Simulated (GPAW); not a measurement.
## Optical response of InAs

Aim: the dielectric function of InAs, and the optical constants that follow from it. The cell comes from an older database entry, whose edges can differ from later determinations, mostly by under a per cent.

Program: GPAW 26.7.0. Level of theory: DFT, RPBE, plane-wave PAW (GPAW data sets), scalar-relativistic, RPA, optical limit. Results are calculated unless marked as measured.

The database entry behind the starting cell differs from later determinations by our own check (about 0.4 % short), so it need not match the best structure at ambient conditions.

### Step 1. The structure

The structure is cubic, space group F-43m (No. 216). The conventional cell has a = 6.036 Å, b = 6.036 Å, c = 6.036 Å, α = 90.00°, β = 90.00°, γ = 90.00°. Nearest to In lie 4 As at 2.61 Å. Nearest to As lie 4 In at 2.61 Å. Farther neighbours are not listed.

### Step 2. Ground state

First the ground state: is it a metal or has it a gap?

This step: DFT, RPBE, plane-wave PAW (GPAW data sets), scalar-relativistic, ground state (GPAW 26.7.0).

The input, gs.py:

```python
from ase import Atoms
from ase.dft.bandgap import bandgap
from gpaw import GPAW, PW, FermiDirac

atoms = Atoms(['In', 'As'],
              cell=[[0.000000000000, 3.018000000000, 3.018000000000],
                    [3.018000000000, 0.000000000000, 3.018000000000],
                    [3.018000000000, 3.018000000000, 0.000000000000]],
              scaled_positions=[[0.000000000000, 0.000000000000, 0.000000000000],
                                [0.750000000000, 0.750000000000, 0.750000000000]],
              pbc=[True, True, True])
atoms.calc = GPAW(mode=PW(400), xc='RPBE', kpts={'size': (7, 7, 7), 'gamma': True},
                  occupations=FermiDirac(0.05), maxiter=150, txt='gs.txt')
print('energy (eV)', atoms.get_potential_energy())
print('Fermi level (eV)', atoms.calc.get_fermi_level())
print('valence electrons', atoms.calc.get_number_of_electrons())
print('gap (eV)', bandgap(atoms.calc, output=None)[0])
print('direct gap (eV)', bandgap(atoms.calc, direct=True, output=None)[0])
atoms.calc.write('gs.gpw')
```

Run with:

```
$ OMP_NUM_THREADS=1 python gs.py
```

Numbers of over 12 decimals in the logs are rounded to 6 here.

Log:

```text
__  _  _
 | _ |_)|_||  |
 |__||  | ||/\| - 26.7.0

Versions:
  Python: 3.12.14
  ASE:    3.29.0
  Numpy:  2.5.5
  Scipy:  1.18.1
  Libxc:  7.0.0

Input parameters:
  mode=PW(ecut=400.0),
  kpts=MonkhorstPack(size=(7, 7, 7), gamma=True),
  maxiter=150,
  occupations=Occupations(name='fermi-dirac', width=0.05, fixmagmom=False),
  xc=XC(name='RPBE')

Diagonalizing LCAO Hamiltonian
Converting LCAO to pw mode

                     As

       In

Atoms  # Å, Bohr magnetons
|   | symbol |        x |        y |        z |    initial magnetic moments |
| 0 |     In | 0.000000 | 0.000000 | 0.000000 | ( 0.0000,  0.0000,  0.0000) |
| 1 |     As | 4.527000 | 4.527000 | 4.527000 | ( 0.0000,  0.0000,  0.0000) |

Unit cell  # Å
| periodic |        x |        y |        z |  lengths |    angles |
|      yes | 0.000000 | 3.018000 | 3.018000 | 4.268097 | 60.000000 |
|      yes | 3.018000 | 0.000000 | 3.018000 | 4.268097 | 60.000000 |
|      yes | 3.018000 | 3.018000 | 0.000000 | 4.268097 | 60.000000 |

Number of symmetries: 24
Symmetry operations  # r_c * U_cc + t_c -> r_c
|    | kind |            matrix            |
|  0 |  E   |  1, 0, 0,  0, 1, 0,  0, 0, 1 |
|  1 |  σ   |  1, 0, 0,  0, 0, 1,  0, 1, 0 |
|  2 |  σ   |  1, 0,-1,  0, 1,-1,  0, 0,-1 |
|  3 |  C3  |  1, 0,-1,  0, 0,-1,  0, 1,-1 |
|  4 |  C3  |  1,-1, 0,  0,-1, 1,  0,-1, 0 |
|  5 |  σ   |  1,-1, 0,  0,-1, 0,  0,-1, 1 |
|  6 |  σ   |  0, 1, 0,  1, 0, 0,  0, 0, 1 |
|  7 |  C3  |  0, 1, 0,  0, 0, 1,  1, 0, 0 |
|  8 |  C2  |  0, 1,-1,  1, 0,-1,  0, 0,-1 |
|  9 |  S4  |  0, 1,-1,  0, 0,-1,  1, 0,-1 |
| 10 |  C3  |  0, 0, 1,  1, 0, 0,  0, 1, 0 |
| 11 |  σ   |  0, 0, 1,  0, 1, 0,  1, 0, 0 |
| 12 |  S4  |  0, 0,-1,  1, 0,-1,  0, 1,-1 |
| 13 |  C3  |  0, 0,-1,  0, 1,-1,  1, 0,-1 |
| 14 |  S4  |  0,-1, 1,  1,-1, 0,  0,-1, 0 |
| 15 |  C2  |  0,-1, 1,  0,-1, 0,  1,-1, 0 |
| 16 |  C3  |  0,-1, 0,  1,-1, 0,  0,-1, 1 |
| 17 |  S4  |  0,-1, 0,  0,-1, 1,  1,-1, 0 |
| 18 |  S4  | -1, 1, 0, -1, 0, 1, -1, 0, 0 |
| 19 |  C3  | -1, 1, 0, -1, 0, 0, -1, 0, 1 |
| 20 |  C3  | -1, 0, 1, -1, 1, 0, -1, 0, 0 |
| 21 |  S4  | -1, 0, 1, -1, 0, 0, -1, 1, 0 |
| 22 |  σ   | -1, 0, 0, -1, 1, 0, -1, 0, 1 |
| 23 |  C2  | -1, 0, 0, -1, 0, 1, -1, 1, 0 |

BZ-sampling:
  Number of BZ points: 343
  Number of IBZ points: 20

  Monkhorst-Pack size: [7, 7, 7]
  Monkhorst-Pack shift: [0, 0, 0]

K-points  # in reciprocal-cell coordinates
|     |                                coordinates |     weight |
|   0 | (  0.00000000,   0.00000000,   0.00000000) | 0.00291545 |
|   1 | (  0.14285714,   0.14285714,   0.00000000) | 0.01749271 |
|   2 | (  0.14285714,   0.14285714,   0.14285714) | 0.02332362 |
|   3 | (  0.28571429,   0.14285714,   0.14285714) | 0.03498542 |
|   4 | (  0.28571429,   0.28571429,   0.00000000) | 0.01749271 |
|   5 | (  0.28571429,   0.28571429,   0.14285714) | 0.06997085 |
|   6 | (  0.28571429,   0.28571429,   0.28571429) | 0.02332362 |
|   7 | (  0.42857143,  -0.28571429,  -0.28571429) | 0.03498542 |
|   8 | (  0.42857143,   0.28571429,  -0.42857143) | 0.13994169 |
|   9 | (  0.42857143,   0.28571429,  -0.28571429) | 0.06997085 |
| ... |                                            |            |
|  19 | (  0.42857143,   0.42857143,   0.42857143) | 0.02332362 |

Plane wave coefficients: 1006
Cutoff: 400.0 eV

Spin-components: 1 (collinear spins)
Bands:           13
Projectors:      11
Spin-degeneracy: 2
Datatype:        complex128

Parallelization:
  kpt:    1
  domain: 1
  band:   1

Density:
  Valence electrons: 18.0
  Components: 1
  Grid points: [20 20 20]
  Charge: 0.0  # |e|

Potential:
  Grid points: [20 20 20]

species:
  In:
    name:    Indium
    id:
    Z:       49.0
    valence: 13
    core:    36
    charge:  0.0  # [|e|]
    compensation charges:
      type: gauss
      rc: 0.36  # [Å]
      lmax: 2
    cutoffs:
      filter: 2.09  # [Å]
      core: 2.48  # [Å]
    projectors
    | kind |    occ | energy [eV] | rcut [Å] |
    |   5s |  2.000 |      -8.122 |    1.185 |
    |   5p |  1.000 |      -2.465 |    1.244 |
    |   4d | 10.000 |     -18.638 |    1.148 |
    |    s |        |      19.089 |    1.185 |
    |    p |        |      24.746 |    1.244 |
    |    d |        |       8.573 |    1.148 |

    Using partial waves for In as LCAO basis

  As:
    name:    Arsenic
    id:
    Z:       33.0
    valence: 5
    core:    28
    charge:  0.0  # [|e|]
    compensation charges:
      type: gauss
      rc: 0.33  # [Å]
      lmax: 2
    cutoffs:
      filter: 1.87  # [Å]
      core: 2.96  # [Å]
    projectors
    | kind |    occ | energy [eV] | rcut [Å] |
    |   4s |  2.000 |     -14.426 |    1.058 |
    |   4p |  3.000 |      -5.163 |    1.058 |
    |    s |        |      12.785 |    1.058 |
    |    p |        |      22.048 |    1.058 |
    |    d |        |       0.000 |    1.058 |

    Using partial waves for As as LCAO basis

Reference energy: -221493.392691  # eV

eigensolver:
  PPCG
  Converge bands: occupied
  niter=2

density mixing:
  MSR1-Mixer
  Pratt-step length: 0.05
  Maximum mixing coefficient: 0.75
  Old densities: 10
  SVD Regularization: 0.005
  Good broyden scale: 1.0
  Trust region scale: 1.0
  Backstep threshold: 4.0
  History deletion threshold: 6.0
  Fourier metric: weight=20.0, sigma=0.015

occupation numbers:
  Fermi-Dirac:
    width: 0.0500  # eV

poisson solver:
  ecut: 3200.0  # eV

xc functional:
  name: RPBE with 2 nearest neighbor stencil

convergence criteria:
- Maximum [total energy] change in last 3 cyles: 0.0005 eV / valence electron
- Maximum integral of absolute [dens]ity change: 0.0001 electrons / valence electron
- Maximum integral of absolute [eigenst]ate change: 4e-08 eV^2 / valence electron
maximum number of iterations: 150

SCF iterations
|iter     |      energy | eigst |  dens |
|iter:   1||   -7.243367 | -0.53 |       |
|iter:   2||   -7.199073 | -2.39 | -1.16 |
|iter:   3||   -7.037300 | -1.79 | -1.20 |
|iter:   4||   -7.040492 | -3.14 | -1.78 |
|iter:   5||   -7.041093c| -3.88 | -2.29 |
|iter:   6||   -7.041203c| -5.02 | -2.94 |
|iter:   7||   -7.041214c| -6.02 | -3.43 |
|iter:   8||   -7.041214c| -7.11 | -4.26c|
|iter:   9||   -7.041214c| -7.87c| -4.92c|

Converged in 9 steps
SCF loop duration: 2.749 s (0.305 s/step)
Energy contributions relative to reference atoms: (reference = -221493.392691)

Energy contributions:
  Kinetic:          30.096324
  Coulomb:         -27.536319
  Zero:              0.325186
  External:          0.000000
  Xc:               -9.926039
  Entropy:          -0.000732
  Spinorbit:         0.000000
  ----------------------------
  Free energy:      -7.041580
  Extrapolated:     -7.041214

dipole moment: (-17.059430, -17.059430, -17.059430)  # |e|*Ang

Fermi level: 5.069
Eigenvalues  # (at kpt = [0.000, 0.000, 0.000])
| band index |      eig [eV] | occ [0-2] |
|          0 |        -9.303 |     2.000 |
|        ... |               |           |
|          2 |        -9.303 |     2.000 |
|          3 |        -9.177 |     2.000 |
|          4 |        -9.177 |     2.000 |
|          5 |        -6.836 |     2.000 |
|          6 |         4.981 |     1.710 |
|          7 |         5.019 |     1.463 |
|          8 |         5.019 |     1.463 |
|          9 |         5.019 |     1.463 |
|         10 |         8.951 |     0.000 |
|         11 |         8.951 |     0.000 |
|         12 |         8.951 |     0.000 |

No gap
No difference between direct/indirect transitions

--- standard output ---
energy (eV) -7.041214
Fermi level (eV) 5.069296
valence electrons 18.0
gap (eV) 0.0
direct gap (eV) 0.0
```

Elapsed: 4.4 s, on 1 thread of Intel Xeon Platinum 8375C at 2.90GHz (Ice Lake), shared host; peak memory 0.14 GiB.

Numbers from this step:

```
energy       : -7.041 eV
Fermi energy : 5.069 eV
electrons    : 18
```

There are states at the Fermi level within the smearing, so the occupations stay smeared and the carriers get a Drude term.

### Step 3. Bands for the response

The response needs many more empty bands than the density does.

This step: DFT, RPBE, plane-wave PAW (GPAW data sets), scalar-relativistic, bands at fixed density (GPAW 26.7.0).

The input, nscf.py:

```python
from ase.dft.bandgap import bandgap
from gpaw import GPAW, FermiDirac

calc = GPAW('gs.gpw').fixed_density(kpts={'size': (16, 16, 16), 'gamma': True}, nbands=43, convergence={'bands': 37},
                                    occupations=FermiDirac(0.05), txt='nscf.txt')
print('gap (eV)', bandgap(calc, output=None)[0])
print('direct gap (eV)', bandgap(calc, direct=True, output=None)[0])
print('top band over the Fermi level (eV)', min(calc.get_eigenvalues(kpt=k)[36] for k in range(len(calc.get_ibz_k_points()))) - calc.get_fermi_level())
calc.write('full.gpw', mode='all')
```

Run with:

```
$ OMP_NUM_THREADS=1 python nscf.py
```

Log:

```text
Diagonalizing LCAO Hamiltonian
Converting LCAO to pw mode
convergence criteria:
- Maximum integral of absolute [eigenst]ate change: 4e-08 eV^2 / valence electron
maximum number of iterations: 150

SCF iterations
|iter     |      energy | eigst |  dens |
|iter:   1||             | +3.47 |       |
|iter:   2||             | +2.07 |       |
|iter:   3||             | +1.11 |       |
|iter:   4||             | +0.13 |       |
|iter:   5||             | -0.71 |       |
|iter:   6||             | -1.50 |       |
|iter:   7||             | -2.22 |       |
|iter:   8||             | -2.91 |       |
|iter:   9||             | -3.61 |       |
|iter:  10||             | -4.30 |       |
|iter:  11||             | -4.97 |       |
|iter:  12||             | -5.58 |       |
|iter:  13||             | -6.15 |       |
|iter:  14||             | -6.70 |       |
|iter:  15||             | -7.20 |       |
|iter:  16||             | -7.69c|       |
SCF steps: 16
  __  _  _
 | _ |_)|_||  |
 |__||  | ||/\| - 26.7.0

Versions:
  Python: 3.12.14
  ASE:    3.29.0
  Numpy:  2.5.5
  Scipy:  1.18.1
  Libxc:  7.0.0

Input parameters:
  mode=PW(ecut=400.0),
  convergence={'bands': 37},
  gpts=array([20, 20, 20]),
  kpts=MonkhorstPack(size=(16, 16, 16), gamma=True),
  maxiter=150,
  nbands=43,
  occupations=Occupations(name='fermi-dirac', width=0.05, fixmagmom=False),
  parallel={},
  xc=XC(name='RPBE')

--- standard output ---
gap (eV) 0.0
direct gap (eV) 0.0
top band over the Fermi level (eV) 30.292517
```

Run time: 76 s. Hardware: 1 thread; peak memory 0.27 GiB.

### Step 4. Dielectric function, RPA

Transitions between filled and empty bands, summed over the zone, give the optical response, so mesh, band count and broadening shape it.

The induced potential is part of this response.

This step: DFT, RPBE, plane-wave PAW (GPAW data sets), scalar-relativistic, RPA, optical limit (GPAW 26.7.0).

The input, df.py:

```python
from gpaw.response.df import DielectricFunction

df = DielectricFunction('full.gpw', frequencies={'type': 'nonlinear', 'domega0': 0.03, 'omega2': 8},
                        ecut=80,
                        eta=0.15,
                        nbands=37,
                        rate=0.05,
                        txt='df.txt')
for direction in ['x']:
    df.get_dielectric_function(xc='RPA', direction=direction, filename=f'df_{direction}.csv')
```

Run with:

```
$ OMP_NUM_THREADS=1 python df.py
```

Log:

```text
Using integrator: PointIntegrator
NonLinearFrequencyDescriptor(from 0.000 to 49.462 eV, 464 points)
Nonperiodic BCs:  [False False False]
Using integrator: PointIntegrator
NonLinearFrequencyDescriptor(from 0.000 to 49.462 eV, 464 points)
Nonperiodic BCs:  [False False False]
Using integrator: PointIntegrator

Calculating chi0 body with:
    Ground state adapter containing:
    Number of spins: 1
    Number of kpoints: 4096
    Number of irreducible kpoints: 145
    Number of completely occupied states: 6
    Number of partially occupied states: 10

    Linear response parametrization:
    q_c: [0.0, 0.0, 0.0]
    Number of frequency points: 464
    Planewave cutoff: 80.0
    Number of bands: 37
    Number of planewaves: 89
    Broadening (eta): 0.15

Integrating chi0 body.

Symmetries of q_c:
    Direct symmetries (Uq -> q): 24
    Indirect symmetries (TUq -> q): 24
In total 48 allowed symmetries.

145 groups of equivalent kpoints. 96.4599609375% reduction.

Integral kind: spectral function

Calculating chi0 optical extensions with:
    Ground state adapter containing:
    Number of spins: 1
    Number of kpoints: 4096
    Number of irreducible kpoints: 145
    Number of completely occupied states: 6
    Number of partially occupied states: 10

    Linear response parametrization:
    Number of frequency points: 464
    Planewave cutoff: 80.0
    Number of bands: 37
    Number of planewaves: 89
    Broadening (eta): 0.15
Integrating chi0 head and wings.

Symmetries of q_c:
    Direct symmetries (Uq -> q): 24
    Indirect symmetries (TUq -> q): 24
In total 48 allowed symmetries.

145 groups of equivalent kpoints. 96.4599609375% reduction.

Integral kind: spectral function wings

Calculating drude chi0 with:
    Number of frequency points:464
    Plasma frequency decay rate: 0.05 eV

    Ground state adapter containing:
    Number of spins: 1
    Number of kpoints: 4096
    Number of irreducible kpoints: 145
    Number of completely occupied states: 6
    Number of partially occupied states: 10

Symmetries of q_c:
    Direct symmetries (Uq -> q): 24
    Indirect symmetries (TUq -> q): 24
In total 48 allowed symmetries.

145 groups of equivalent kpoints. 96.4599609375% reduction.

Integral kind: intraband
Plasma frequency:
[[0.27-0.j 0.  -0.j 0.  -0.j]
 [0.  -0.j 0.27-0.j 0.  -0.j]
 [0.  -0.j 0.  -0.j 0.27-0.j]]
```

Run time: 14 s. Hardware: 1 thread; peak memory 0.4 GiB.

This step gave:

* main peak of the optical conductivity above 1 eV, first axis: 4.289 eV
* centre of weight of the strongest loss peak in the window: 14.06 eV

(Continued in part 2 of 2.)

[Machine, clock and banner lines and Python warnings are left out of the logs.]

[Logs are printed without paths, hosts, clocks, repeated set-up lines and the standing remarks that a program may print on its own settings, such as how far it seeks lower states.]

[Hosts, paths, dates, database ids (printed as entryN), source tags and the programs' standing remarks are cut or masked in the printed files.]
